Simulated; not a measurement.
# Bands, cutoff and cost in G0W0 for CaTiO3 (Perovskite), part 2 of 2

How do accuracy and time trade against each other in G0W0 on CaTiO3 (Perovskite)?

G0W0 on LDA, plane waves, PAW. Known limits of the many-body steps: not at the basis limit; coarse k mesh.

So far. Step 4 (932 empty bands, screening to 150 eV): Against the run with 4×2×4 mesh, 433 empty bands, screening to 90 eV, the gap moves by +0.018 eV. Step 5 (Changing the k mesh: 2×2×2 mesh, 433 empty bands …): Against the run with 4×2×4 mesh, 433 empty bands, screening to 90 eV, the gap moves by −0.07 eV, while the start moved by −0.04 eV.

**6. Changing the frequency model: 4×2×4 mesh, 433 empty bands, screening to 90 eV, plasmon pole**

A plasmon pole stands in for the full frequency dependence of the screening; this run shows what that costs in accuracy.

Contents of input.yaml:

```yaml
crystal:
  lattice:
    - [5.44, 0.0, 0.0]
    - [0.0, 7.639, 0.0]
    - [0.0, 0.0, 5.38]
  atoms:
    - { symbol: Ca, position: [0.0356, 0.25, 0.00648] }
    - { symbol: Ca, position: [0.9644, 0.75, 0.99352] }
    - { symbol: Ca, position: [0.4644, 0.75, 0.50648] }
    - { symbol: Ca, position: [0.5356, 0.25, 0.49352] }
    - { symbol: Ti, position: [0.5, 0.0, 0.0] }
    - { symbol: Ti, position: [0.5, 0.5, 0.0] }
    - { symbol: Ti, position: [0.0, 0.0, 0.5] }
    - { symbol: Ti, position: [0.0, 0.5, 0.5] }
    - { symbol: O, position: [0.9839, 0.25, 0.5711] }
    - { symbol: O, position: [0.0161, 0.75, 0.4289] }
    - { symbol: O, position: [0.5161, 0.75, 0.0711] }
    - { symbol: O, position: [0.4839, 0.25, 0.9289] }
    - { symbol: O, position: [0.2888, 0.0373, 0.2897] }
    - { symbol: O, position: [0.7112, 0.5373, 0.7103] }
    - { symbol: O, position: [0.2112, 0.9627, 0.7897] }
    - { symbol: O, position: [0.7888, 0.4627, 0.2103] }
    - { symbol: O, position: [0.7112, 0.9627, 0.7103] }
    - { symbol: O, position: [0.2888, 0.4627, 0.2897] }
    - { symbol: O, position: [0.7888, 0.0373, 0.2103] }
    - { symbol: O, position: [0.2112, 0.5373, 0.7897] }
kpoints:
  mp_grid: { grid: [4, 2, 4] }
hamiltonian:
  xc: lda
scf:
  occupations: { method: fixed }
gw:
  n_empty_bands: 433
  ecut_chi: 90
  qp_bands: [v4, c4]
  qp_kpoints: band_edges
  screening: { model: godby_needs }
```

The run is started by

```console
dft run input.yaml --threads 24 --pin off --max-ram 82944MiB --backend cuda --events-out ev --progress --plain --runs-dir out --devices 1 --max-vram 78GiB
```

Numbers of over 12 decimals in the logs are rounded to 6 here.

Output:

```text
GPUs: using 1 of 1 available (devices: 1).
[...]
Crystal: 20 atoms, lattice volume = 223.572 Å³
Basis set: ecut = 420 eV, 4351 PW (Γ)
Bands: 100, of which v1, the nominal top of the filled ones, is band 80 counted from 1 (79 counted from 0)
Symmetry: 8 space group operations
[...]
k-points: 18 of 32
[...]
11    82     12.0743   -14.0259    -6.4853   -22.4084  0.7713    13.9879    13.9716  root
    11    83     12.1140   -14.1333    -6.4334   -22.4621  0.7710    14.0262    14.0095  root
[...]
17    81     11.9942   -14.2726    -6.3333   -22.4927  0.7717    13.8970    13.8810  root
    17    82     11.9942   -14.2726    -6.3333   -22.4927  0.7717    13.8970    13.8810  root
    17    83     11.9942   -14.2726    -6.3333   -22.4927  0.7717    13.8970    13.8810  root
    17    84     11.9942   -14.2726    -6.3333   -22.4927  0.7717    13.8970    13.8810  root
[key lines of the parts left out:]
SCF converged after 8 iterations
```

Elapsed: 22 s, on 1 × NVIDIA GB200 (shared by 2 runs) with 24 threads of Arm Neoverse V2, shared host; peak memory 3 GiB; 2.7 min of CPU time.

Numbers from this step:

```
bands summed                                 : 513
plasmon-pole fit frequency                   : 31.41 eV
RPA ε∞ on this mesh (eigenvalues)            : 6.289, 6.400, 6.546
plane waves in the screening matrix          : 427
G0W0 gap on the mesh                         : 4.092 eV
k of the valence top                         : 0, 0, 0
k of the conduction bottom                   : 0, 0, 0
starting gap on the mesh                     : 2.334 eV
least direct G0W0 gap on the computed points : 4.092 eV
```

Against the run with 4×2×4 mesh, 433 empty bands, screening to 90 eV, the gap moves by +0.05 eV.

**7. Changing the files: 4×2×4 mesh, 433 empty bands, screening to 90 eV, hard PAW files**

Other atomic data (hard PAW) test the pseudisation: the cutoff goes from 420 to 930 eV, with the same valence electrons.

input.yaml: that of step 6 with these lines changed.

```diff
@@ -30,2 +30,3 @@
   xc: lda
+  pseudopotentials: { kind: paw, source: dft }
 scf:
@@ -37,2 +38,2 @@
   qp_kpoints: band_edges
-  screening: { model: godby_needs }
+  screening: { model: contour_deformation }
```

Output:

```text
GPUs: using 1 of 1 available (devices: 1).
[...]
Crystal: 20 atoms, lattice volume = 223.572 Å³
Basis set: ecut = 930 eV, 14409 PW (Γ)
Bands: 100, of which v1, the nominal top of the filled ones, is band 80 counted from 1 (79 counted from 0)
Symmetry: 8 space group operations
[...]
k-points: 18 of 32
[...]
11    82     12.0409   -14.0077    -6.6864   -22.3794  0.7150    13.8099    13.7262  root
    11    83     12.0806   -14.1153    -6.6372   -22.4335  0.7145    13.8452    13.7616  root
[...]
17    81     11.9606   -14.2552    -6.5288   -22.4644  0.7162    13.7221    13.6409  root
    17    82     11.9606   -14.2552    -6.5288   -22.4644  0.7162    13.7221    13.6409  root
    17    83     11.9606   -14.2552    -6.5288   -22.4644  0.7162    13.7221    13.6409  root
    17    84     11.9606   -14.2552    -6.5288   -22.4644  0.7162    13.7221    13.6409  root
[key lines of the parts left out:]
SCF converged after 10 iterations
```

It took 46 s on 1 × NVIDIA GB200 (shared by 2 runs) with 24 threads; peak memory 5.3 GiB.

This step gave:

```
bands summed                                 : 513
RPA ε∞ on this mesh (eigenvalues)            : 6.293, 6.404, 6.551
plane waves in the screening matrix          : 427
G0W0 gap on the mesh                         : 4.036 eV
k of the valence top                         : 0, 0, 0
k of the conduction bottom                   : 0, 0, 0
starting gap on the mesh                     : 2.332 eV
least direct G0W0 gap on the computed points : 4.036 eV
```

Against the run with 4×2×4 mesh, 433 empty bands, screening to 90 eV, the gap moves by −0.004 eV.

**8. Convergence and cost**

Times are wall times on 1 × NVIDIA GB200 (shared by 2 runs) with 24 threads of Arm Neoverse V2, shared host, good to a factor of about two.

```tsv
mesh	files	frequency	bands summed	cutoff (eV)	start (eV)	G0W0 (eV)	time	host memory (GiB)
4×2×4	default PAW	contour deformation	233	45	2.334	4.274	10 s	1.6
4×2×4	default PAW	contour deformation	513	90	2.334	4.039	17 s	2.6
4×2×4	default PAW	contour deformation	1012	150	2.334	4.057	46 s	5.0
2×2×2	default PAW	contour deformation	513	90	2.295	3.974	4.3 s	1.8
4×2×4	default PAW	plasmon pole	513	90	2.334	4.092	22 s	3.0
4×2×4	hard PAW	contour deformation	513	90	2.332	4.036	46 s	5.3
```

How the two edges are built up, in eV (the quasiparticle level is the starting level plus Σx plus Σc less Vxc):

```tsv
run	edge	start	Σx	Σc	Vxc	Z	QP
233 bands	valence top	8.67	-26.20	4.84	-21.57	0.74	8.88
233 bands	conduction bottom	11.01	-13.23	-5.82	-21.20	0.74	13.16
513 bands	valence top	8.67	-26.20	4.62	-21.57	0.73	8.66
513 bands	conduction bottom	11.01	-13.23	-6.28	-21.20	0.74	12.70
1012 bands	valence top	8.67	-26.20	4.34	-21.57	0.73	8.38
1012 bands	conduction bottom	11.01	-13.23	-6.54	-21.20	0.73	12.44
```

**9. Results**

| Quantity | Value |
| --- | --- |
| 233 bands, 45 eV | 4.274 eV |
| 513 bands, 90 eV | 4.039 eV |
| 1012 bands, 150 eV | 4.057 eV |
| mesh and start | 4×2×4, LDA |

What this shows: From 233 to 1012 bands the gap moves by −0.22 eV while the time grows 4.5-fold. Σc changes by −0.50 eV at the valence top and −0.72 eV at the conduction bottom, so the levels themselves move more than the gap between them. The gap turns back along the series, so no limit is drawn from it. On the 2×2×2 mesh in place of 4×2×4 the gap differs by −0.07 eV, of which −0.04 eV is already in the start. The plasmon-pole model gives +0.05 eV against contour deformation, 3 % of the correction, and saved no time in this program. Hard PAW files move the gap by −0.004 eV at equal bands and cutoff, −0.002 eV of it in the start. The 4×2×4 mesh is coarse for this cell (its supercell is 15 Å along the shortest edge). The RPA ε∞ on it, from the LDA start, is 6.22, 6.33 and 6.47; such meshes misread the long-range screening, most where the gap is narrow.

[Paths, hosts, dates, memory and timing lines, banners, echoed tables and standing remarks are left out of the program output.]

[Logs are printed without paths, hosts, clocks, repeated set-up lines and the standing remarks that a program may print on its own settings, such as how far it seeks lower states.]

[Runs of the session that timed out or met a known fault of the program may be left out.]

[Cells called generated may have been cut or substituted from an entry of the Crystallography Open Database or the Materials Project.]

[Hosts, paths, dates, database ids (printed as entryN), source tags and the programs' standing remarks are cut or masked in the printed files.]
